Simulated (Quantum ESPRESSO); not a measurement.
**AlN: band edges against volume**

How do the gap and the masses of AlN follow its volume? The cell was relaxed beforehand at this level; its volume lies 1.7 % over that of the starting entry.

Program: Quantum ESPRESSO 7.5. Level of theory: DFT PBE, scalar-relativistic, plane waves, PseudoDojo norm-conserving pseudopotentials, table sr-pbe-0.4.1-standard. Results are calculated unless marked as measured.

The database entry behind the starting cell differs from later determinations by our own check (inner coordinate u about 0.002 short), so it need not match the best structure at ambient conditions.

## 1. The structure

The structure is hexagonal, space group P6_3mc (No. 186). The conventional cell has a = 3.128 Å, b = 3.128 Å, c = 5.014 Å, α = 90.00°, β = 90.00°, γ = 120.00°. Nearest to Al lie 4 N at 1.90 to 1.91 Å. Nearest to N lie 4 Al at 1.90 to 1.91 Å. Farther neighbours and most contacts between anions are not listed.

## 2. Ground state

The ground state of the cell from which the strained cells are made.

File scf.in:

```
&control
   calculation = 'scf'
   prefix = 'x'
   outdir = './tmp'
   pseudo_dir = './pseudo'
   tprnfor = .true.
   tstress = .true.
/
&system
   ibrav = 0
   nat = 4
   ntyp = 2
   ecutwfc = 84.0
   occupations = 'fixed'
   nbnd = 10
/
&electrons
   conv_thr = 1.0d-12
   mixing_beta = 0.7
   electron_maxstep = 100
/
ATOMIC_SPECIES
 Al     26.9815  Al.upf
 N      14.0070  N.upf
CELL_PARAMETERS angstrom
     3.128482274    0.000000000    0.000000000
    -1.564241137    2.709345125    0.000000000
     0.000000000    0.000000000    5.014394357
ATOMIC_POSITIONS crystal
 Al     0.333333333   0.666666667  -0.000788130
 Al     0.666666667   0.333333333   0.499211870
 N      0.333333333   0.666666667   0.380788130
 N      0.666666667   0.333333333   0.880788130
K_POINTS automatic
 6 6 4 0 0 0
```

Command:

```
$ OMP_NUM_THREADS=1 mpirun -n 4 pw.x -nk 4 -in scf.in > scf.out
```

What it wrote:

```text
Program PWSCF v.7.5

     This program is part of the open-source Quantum ESPRESSO suite
     for quantum simulation of materials; please cite
         "P. Giannozzi et al., J. Phys.:Condens. Matter 21 395502 (2009);
         "P. Giannozzi et al., J. Phys.:Condens. Matter 29 465901 (2017);
         "P. Giannozzi et al., J. Chem. Phys. 152 154105 (2020);
     in publications or presentations arising from this work. More details at

     Message from routine setup:
[...]
Total force =     0.000009     Total SCF correction =     0.000000

     Computing stress (Cartesian axis) and pressure

          total   stress  (Ry/bohr**3)                   (kbar)     P=        0.04
   0.00000039  -0.00000000  -0.00000000            0.06       -0.00       -0.00
  -0.00000000   0.00000039  -0.00000000           -0.00        0.06       -0.00
  -0.00000000  -0.00000000   0.00000013           -0.00       -0.00        0.02

     Writing all to output data dir ./tmp/x.save/ :
     XML data file, charge density, pseudopotentials, collected wavefunctions

   JOB DONE.
[key lines of the parts left out:]
!    total energy              =     -51.17768897 Ry
convergence has been achieved in  17 iterations
```

The job ended after 9.1 s (4 MPI ranks of Arm Neoverse V1, shared host; peak memory 0.08 GiB).

A gap read on the k-mesh alone can miss the band edges.

Numbers from this step:

| Quantity | Value |
| --- | --- |
| free energy | -696.3079 eV |
| energy per atom | -174.0770 eV |
| volume per atom | 10.63 Å³ |
| pressure | 0.004667 GPa |
| gap on the ground-state mesh | 4.056 eV |

At this level the gap is 4.06 eV on the k-mesh of the self-consistent run, which can miss the band edges.

## 3. Cell, V/V0 = 1

The geometry is relaxed under the constraints or the target pressure that the input names.

The unstrained member of the series.

relax.in, as its differences from scf.in of step 2:

```diff
@@ -1,3 +1,3 @@
 &control
-   calculation = 'scf'
+   calculation = 'vc-relax'
    prefix = 'x'
@@ -7,2 +7,5 @@
    tstress = .true.
+   forc_conv_thr = 1.5d-04
+   etot_conv_thr = 1.0d-06
+   nstep = 40
 /
@@ -13,9 +16,16 @@
    ecutwfc = 84.0
-   occupations = 'fixed'
-   nbnd = 10
+   occupations = 'smearing'
+   smearing = 'gaussian'
+   degauss = 0.001
 /
 &electrons
-   conv_thr = 1.0d-12
+   conv_thr = 1.0d-10
    mixing_beta = 0.7
    electron_maxstep = 100
+/
+&ions
+/
+&cell
+   press_conv_thr = 0.1
+   cell_dofree = 'shape'
 /
```

Command:

```
$ OMP_NUM_THREADS=1 mpirun -n 4 pw.x -nk 4 -in relax.in > relax.out
```

What it wrote:

```text
[banner, memory and clock lines left out]
Program PWSCF v.7.5

     Message from routine setup:
     using ibrav=0 with symmetry is DISCOURAGED, use correct ibrav instead

     G-vector sticks info

     bravais-lattice index     =            0
     lattice parameter (alat)  =       5.9120  a.u.
     unit-cell volume          =     286.8224 (a.u.)^3
     number of atoms/cell      =            4
     number of atomic types    =            2
[...]
Total force =     0.000009     Total SCF correction =     0.000000

     Computing stress (Cartesian axis) and pressure

          total   stress  (Ry/bohr**3)                   (kbar)     P=        0.05
   0.00000041   0.00000000   0.00000000            0.06        0.00        0.00
   0.00000000   0.00000041   0.00000000            0.00        0.06        0.00
   0.00000000   0.00000000   0.00000015            0.00        0.00        0.02

     XML data file, charge density, pseudopotentials, collected wavefunctions
[key lines of the parts left out:]
!    total energy              =     -51.17768897 Ry
the Fermi energy is     8.2511 ev
convergence has been achieved in  14 iterations
```

The job ended after 17 s (4 MPI ranks; peak memory 0.08 GiB).

Little changed from the start: no atom moved by 0.005 Å and no cell edge by 0.1 %.

The pressure is 0.00 GPa.

## 4. Band edges, V/V0 = 1

Central differences along 13 directions give the curvature at each extremum. Two step lengths are used, which the caption names.

File bands.in:

```
&control
  verbosity = 'high'
   calculation = 'bands'
   prefix = 'x'
   outdir = './tmp'
   pseudo_dir = './pseudo'
/
&system
  nbnd = 18
   ibrav = 0
   nat = 4
   ntyp = 2
   ecutwfc = 84.0
   occupations = 'smearing'
   smearing = 'gaussian'
   degauss = 0.001
/
&electrons
  diago_full_acc = .true.
  diago_thr_init = 1.0d-9
   conv_thr = 1.0d-10
   mixing_beta = 0.7
   electron_maxstep = 100
/
ATOMIC_SPECIES
 Al     26.9815  Al.upf
 N      14.0070  N.upf
CELL_PARAMETERS angstrom
     3.128482274    0.000000000    0.000000000
    -1.564241137    2.709345125    0.000000000
     0.000000000    0.000000000    5.014394357
ATOMIC_POSITIONS crystal
 Al     0.333333333   0.666666667  -0.000788130
 Al     0.666666667   0.333333333   0.499211870
 N      0.333333333   0.666666667   0.380788130
 N      0.666666667   0.333333333   0.880788130
K_POINTS crystal
 159
   0.000000000  0.000000000  0.000000000 1
   0.003983307 -0.001991654  0.000000000 1
   0.000000000  0.003449645  0.000000000 1
   0.000000000  0.000000000  0.006384525 1
   0.002816624  0.001030956  0.000000000 1
   0.002816624 -0.003847579  0.000000000 1
   0.002816624 -0.001408312  0.004514541 1
   0.002816624 -0.001408312 -0.004514541 1
      [... 151 more points cut here ...]
```

Command:

```
$ OMP_NUM_THREADS=1 mpirun -n 4 pw.x -nk 4 -in bands.in > bands.out
```

What it wrote:

```text
[banner, memory and clock lines left out]
Program PWSCF v.7.5

     Atomic positions and unit cell read from directory:
     ./tmp/x.save/

     Message from routine setup:
     using ibrav=0 with symmetry is DISCOURAGED, use correct ibrav instead

     G-vector sticks info

     bravais-lattice index     =            0
     lattice parameter (alat)  =       5.9120  a.u.
     unit-cell volume          =     286.8224 (a.u.)^3
     number of atoms/cell      =            4
     number of atomic types    =            2
     number of electrons       =        16.00
[...]
-8.1130  -6.0216   1.0370   6.1044   6.1050   6.7469   6.7477   6.9522
[...]
21.3575  21.3663

          k = 0.0000 0.0040 0.0000 (  3729 PWs)   bands (ev):

[...]
21.3575  21.3663

          k = 0.0000 0.0000 0.0040 (  3729 PWs)   bands (ev):

[...]
21.3679  21.3679

     [... levels at further points cut ...]
          k = 0.0086-0.0086-0.0086 (  3724 PWs)   bands (ev):

    -8.1110  -6.0223   1.0411   6.0986   6.1035   6.7396   6.7472   6.9471
    11.0203  13.4929  17.3939  18.0030  18.0189  19.8905  19.9432  19.9502
    21.2995  21.3618

     XML data file, pseudopotentials, collected wavefunctions
```

Run time: 35 s. Hardware: 4 MPI ranks; peak memory 0.08 GiB; 2.4 min of CPU time.

Principal masses from central differences at 0.008 and 0.03 1/Å; none where several bands meet, where no mass tensor could be fitted or where the gap at the point is too small for a parabola; 0.04 and 0.08 1/Å away from Γ, extrapolated to zero step, since the plane-wave count jumps with k. Band extrema:

```tsv
band	point	k1	k2	k3	valleys in the zone	degeneracy	E - E_VBM (eV)	direct gap there (eV)	m1 (m_e)	m2 (m_e)	m3 (m_e)	DOS mass of one valley (m_e)	conductivity mass (m_e)	non-parabolicity (1/eV)
conduction	Γ	0	0	0	1	1	4.056	4.056	0.284	0.298	0.298	0.293	0.293	-
conduction	(0,-0.5,0.34)	0	-0.5	0.3366	6	1	4.917	5.981	0.398	0.438	0.833	0.526	0.5	-
valence	Γ	0	0	0	1	1	0	4.056	0.242	4.74	4.74	1.76	0.659	-
```

The gap is 4.056 eV.

## 5. Cell, V/V0 = 0.98

The volume is imposed; shape and ions relax where symmetry leaves them free.

The cell differs from the one that the last finished run ended in (a 3.128 → 3.107 Å, b 3.128 → 3.107 Å, c 5.014 → 4.981 Å).

Edit relax.in of step 3 so:

```diff
@@ -35,5 +35,5 @@
 CELL_PARAMETERS angstrom
-     3.128482274    0.000000000    0.000000000
-    -1.564241137    2.709345125    0.000000000
-     0.000000000    0.000000000    5.014394357
+     3.107485116    0.000000000    0.000000000
+    -1.553742558    2.691161053    0.000000000
+     0.000000000    0.000000000    4.980739690
 ATOMIC_POSITIONS crystal
```

Command:

```
$ OMP_NUM_THREADS=1 mpirun -n 4 pw.x -nk 4 -in relax.in > relax.out
```

What it wrote:

```text
[banner, memory and clock lines left out]
Program PWSCF v.7.5

     Message from routine setup:
     using ibrav=0 with symmetry is DISCOURAGED, use correct ibrav instead

     G-vector sticks info

     bravais-lattice index     =            0
     lattice parameter (alat)  =       5.8723  a.u.
     unit-cell volume          =     281.0860 (a.u.)^3
     number of atoms/cell      =            4
     number of atomic types    =            2
[...]
atom    4 type  2   force =     0.00000000   -0.00000000    0.00000492

     Total force =     0.000010     Total SCF correction =     0.000000

     Computing stress (Cartesian axis) and pressure

          total   stress  (Ry/bohr**3)                   (kbar)     P=       40.61
[...]
0.00000000   0.00027609  -0.00000000            0.00       40.61       -0.00
   0.00000000   0.00000000   0.00027598            0.00        0.00       40.60

     XML data file, charge density, pseudopotentials, collected wavefunctions
[key lines of the parts left out:]
!    total energy              =     -51.17690658 Ry
the Fermi energy is     8.5022 ev
convergence has been achieved in  25 iterations
```

The job ended after 31 s (4 MPI ranks; peak memory 0.17 GiB; 2.1 min of CPU time).

Little changed from the start: no atom moved by 0.005 Å and no cell edge by 0.1 %.

The pressure is 4.06 GPa.

## 6. Band edges, V/V0 = 0.98

File bands.in:

```
&control
  verbosity = 'high'
   calculation = 'bands'
   prefix = 'x'
   outdir = './tmp'
   pseudo_dir = './pseudo'
/
&system
  nbnd = 18
   ibrav = 0
   nat = 4
   ntyp = 2
   ecutwfc = 84.0
   occupations = 'smearing'
   smearing = 'gaussian'
   degauss = 0.001
/
&electrons
  diago_full_acc = .true.
  diago_thr_init = 1.0d-9
   conv_thr = 1.0d-10
   mixing_beta = 0.7
   electron_maxstep = 100
/
ATOMIC_SPECIES
 Al     26.9815  Al.upf
 N      14.0070  N.upf
CELL_PARAMETERS angstrom
     3.108831777    0.000000000    0.000000000
    -1.554415889    2.692327296    0.000000000
     0.000000000    0.000000000    4.976425583
ATOMIC_POSITIONS crystal
 Al     0.333333333   0.666666667  -0.000970636
 Al     0.666666667   0.333333333   0.499029364
 N      0.333333333   0.666666667   0.380970636
 N      0.666666667   0.333333333   0.880970636
K_POINTS crystal
 106
   0.000000000  0.000000000  0.000000000 1
   0.003958288 -0.001979144  0.000000000 1
   0.000000000  0.003427978  0.000000000 1
   0.000000000  0.000000000  0.006336182 1
   0.002798932  0.001024480  0.000000000 1
   0.002798932 -0.003823412  0.000000000 1
   0.002798932 -0.001399466  0.004480357 1
   0.002798932 -0.001399466 -0.004480357 1
      [... 98 more points cut here ...]
```

Command:

```
$ OMP_NUM_THREADS=1 mpirun -n 4 pw.x -nk 4 -in bands.in > bands.out
```

What it wrote:

```text
[banner, memory and clock lines left out]
Program PWSCF v.7.5

     Atomic positions and unit cell read from directory:
     ./tmp/x.save/
     Atomic positions from file used, from input discarded

     Message from routine setup:
     using ibrav=0 with symmetry is DISCOURAGED, use correct ibrav instead

     G-vector sticks info

     bravais-lattice index     =            0
     lattice parameter (alat)  =       5.8723  a.u.
     unit-cell volume          =     281.0860 (a.u.)^3
     number of atoms/cell      =            4
     number of atomic types    =            2
[...]
-8.0217  -5.8627   1.1636   6.2997   6.3002   6.9507   6.9515   7.1744
[...]
21.7112  21.7204

          k =-0.0000 0.0040-0.0000 (  3669 PWs)   bands (ev):

[...]
21.7112  21.7204

          k = 0.0000 0.0000 0.0040 (  3669 PWs)   bands (ev):

[...]
21.7221  21.7221

     [... levels at further points cut ...]
          k = 0.0086-0.0086-0.0086 (  3676 PWs)   bands (ev):

    -8.0197  -5.8635   1.1678   6.2938   6.2987   6.9437   6.9511   7.1694
    11.4103  13.8690  17.7789  18.3497  18.3659  20.3306  20.3406  20.3473
    21.6517  21.7158

     XML data file, pseudopotentials, collected wavefunctions
```

The job ended after 23 s (4 MPI ranks; peak memory 0.17 GiB).

Principal masses from central differences at 0.008 and 0.03 1/Å; none where several bands meet, where no mass tensor could be fitted or where the gap at the point is too small for a parabola; 0.04 and 0.08 1/Å away from Γ, extrapolated to zero step, since the plane-wave count jumps with k. Band extrema:

```tsv
band	point	k1	k2	k3	valleys in the zone	degeneracy	E - E_VBM (eV)	direct gap there (eV)	m1 (m_e)	m2 (m_e)	m3 (m_e)	DOS mass of one valley (m_e)	conductivity mass (m_e)	non-parabolicity (1/eV)
conduction	Γ	0	0	0	1	1	4.224	4.224	0.293	0.306	0.306	0.302	0.302	-
valence	Γ	0	0	0	1	1	0	4.224	0.247	4.62	4.62	1.74	0.67	-
```

The gap is 4.224 eV, +168 meV against the first member of the series.

## 7. Cell, V/V0 = 1.02

The cell differs from the one that the last finished run ended in (a 3.109 → 3.149 Å, b 3.109 → 3.149 Å, c 4.976 → 5.048 Å).

Edit relax.in of step 5 so:

```diff
@@ -35,5 +35,5 @@
 CELL_PARAMETERS angstrom
-     3.107485116    0.000000000    0.000000000
-    -1.553742558    2.691161053    0.000000000
-     0.000000000    0.000000000    4.980739690
+     3.149201304    0.000000000    0.000000000
+    -1.574600652    2.727288331    0.000000000
+     0.000000000    0.000000000    5.047603234
 ATOMIC_POSITIONS crystal
```

Command:

```
$ OMP_NUM_THREADS=1 mpirun -n 4 pw.x -nk 4 -in relax.in > relax.out
```

What it wrote:

```text
[banner, memory and clock lines left out]
Program PWSCF v.7.5

     Message from routine setup:
     using ibrav=0 with symmetry is DISCOURAGED, use correct ibrav instead

     G-vector sticks info

     bravais-lattice index     =            0
     lattice parameter (alat)  =       5.9511  a.u.
     unit-cell volume          =     292.5589 (a.u.)^3
     number of atoms/cell      =            4
     number of atomic types    =            2
[...]
atom    4 type  2   force =    -0.00000000   -0.00000000   -0.00001232

     Total force =     0.000025     Total SCF correction =     0.000000

     Computing stress (Cartesian axis) and pressure

          total   stress  (Ry/bohr**3)                   (kbar)     P=      -36.74
[...]
0.00000000  -0.00024972  -0.00000000            0.00      -36.74       -0.00
   0.00000000   0.00000000  -0.00024979            0.00        0.00      -36.74

     XML data file, charge density, pseudopotentials, collected wavefunctions
[key lines of the parts left out:]
!    total energy              =     -51.17696434 Ry
the Fermi energy is     8.0069 ev
convergence has been achieved in  14 iterations
```

Run time: 28 s. Hardware: 4 MPI ranks; peak memory 0.18 GiB; 1.9 min of CPU time.

Little changed from the start: no atom moved by 0.005 Å and no cell edge by 0.1 %.

The pressure is -3.67 GPa.

## 8. Band edges, V/V0 = 1.02

File bands.in:

```
&control
  verbosity = 'high'
   calculation = 'bands'
   prefix = 'x'
   outdir = './tmp'
   pseudo_dir = './pseudo'
/
&system
  nbnd = 18
   ibrav = 0
   nat = 4
   ntyp = 2
   ecutwfc = 84.0
   occupations = 'smearing'
   smearing = 'gaussian'
   degauss = 0.001
/
&electrons
  diago_full_acc = .true.
  diago_thr_init = 1.0d-9
   conv_thr = 1.0d-10
   mixing_beta = 0.7
   electron_maxstep = 100
/
ATOMIC_SPECIES
 Al     26.9815  Al.upf
 N      14.0070  N.upf
CELL_PARAMETERS angstrom
     3.148027889    0.000000000    0.000000000
    -1.574013944    2.726272124    0.000000000
     0.000000000    0.000000000    5.051366884
ATOMIC_POSITIONS crystal
 Al     0.333333333   0.666666667  -0.000637243
 Al     0.666666667   0.333333333   0.499362757
 N      0.333333333   0.666666667   0.380637243
 N      0.666666667   0.333333333   0.880637243
K_POINTS crystal
 106
   0.000000000  0.000000000  0.000000000 1
   0.004008194 -0.002004097  0.000000000 1
   0.000000000  0.003471197  0.000000000 1
   0.000000000  0.000000000  0.006431600 1
   0.002834221  0.001037397  0.000000000 1
   0.002834221 -0.003871618  0.000000000 1
   0.002834221 -0.001417110  0.004547828 1
   0.002834221 -0.001417110 -0.004547828 1
      [... 98 more points cut here ...]
```

Command:

```
$ OMP_NUM_THREADS=1 mpirun -n 4 pw.x -nk 4 -in bands.in > bands.out
```

What it wrote:

```text
[banner, memory and clock lines left out]
Program PWSCF v.7.5

     Atomic positions and unit cell read from directory:
     ./tmp/x.save/
     Atomic positions from file used, from input discarded

     Message from routine setup:
     using ibrav=0 with symmetry is DISCOURAGED, use correct ibrav instead

     G-vector sticks info

     bravais-lattice index     =            0
     lattice parameter (alat)  =       5.9511  a.u.
     unit-cell volume          =     292.5589 (a.u.)^3
     number of atoms/cell      =            4
     number of atomic types    =            2
[...]
-8.2010  -6.1737   0.9158   5.9154   5.9159   6.5497   6.5506   6.7395
[...]
21.0159  21.0243

          k = 0.0000 0.0040-0.0000 (  3825 PWs)   bands (ev):

[...]
21.0159  21.0243

          k =-0.0000-0.0000 0.0040 (  3825 PWs)   bands (ev):

[...]
21.0259  21.0259

     [... levels at further points cut ...]
          k = 0.0087-0.0087-0.0087 (  3825 PWs)   bands (ev):

    -8.1990  -6.1745   0.9198   5.9095   5.9144   6.5423   6.5501   6.7344
    10.6439  13.1281  17.0234  17.6653  17.6810  19.4670  19.5581  19.5651
    20.9593  21.0199

     XML data file, pseudopotentials, collected wavefunctions
```

Elapsed: 24 s, on 4 MPI ranks; peak memory 0.18 GiB; 94 s of CPU time.

Principal masses from central differences at 0.008 and 0.03 1/Å; none where several bands meet, where no mass tensor could be fitted or where the gap at the point is too small for a parabola; 0.04 and 0.08 1/Å away from Γ, extrapolated to zero step, since the plane-wave count jumps with k. Band extrema:

```tsv
band	point	k1	k2	k3	valleys in the zone	degeneracy	E - E_VBM (eV)	direct gap there (eV)	m1 (m_e)	m2 (m_e)	m3 (m_e)	DOS mass of one valley (m_e)	conductivity mass (m_e)	non-parabolicity (1/eV)
conduction	Γ	0	0	0	1	1	3.892	3.892	0.275	0.29	0.29	0.285	0.285	-
valence	Γ	0	0	0	1	1	0	3.892	0.237	4.85	4.85	1.77	0.648	-
```

The gap is 3.892 eV, -164 meV against the first member of the series.

(Continued in part 2 of 3.)

[Launcher and loader lines and one remark on files are left out of these logs.]

[Logs are printed without paths, hosts, clocks, repeated set-up lines and the standing remarks that a program may print on its own settings, such as how far it seeks lower states.]

[Hosts, paths, dates, database ids (printed as entryN), source tags and the programs' standing remarks are cut or masked in the printed files.]
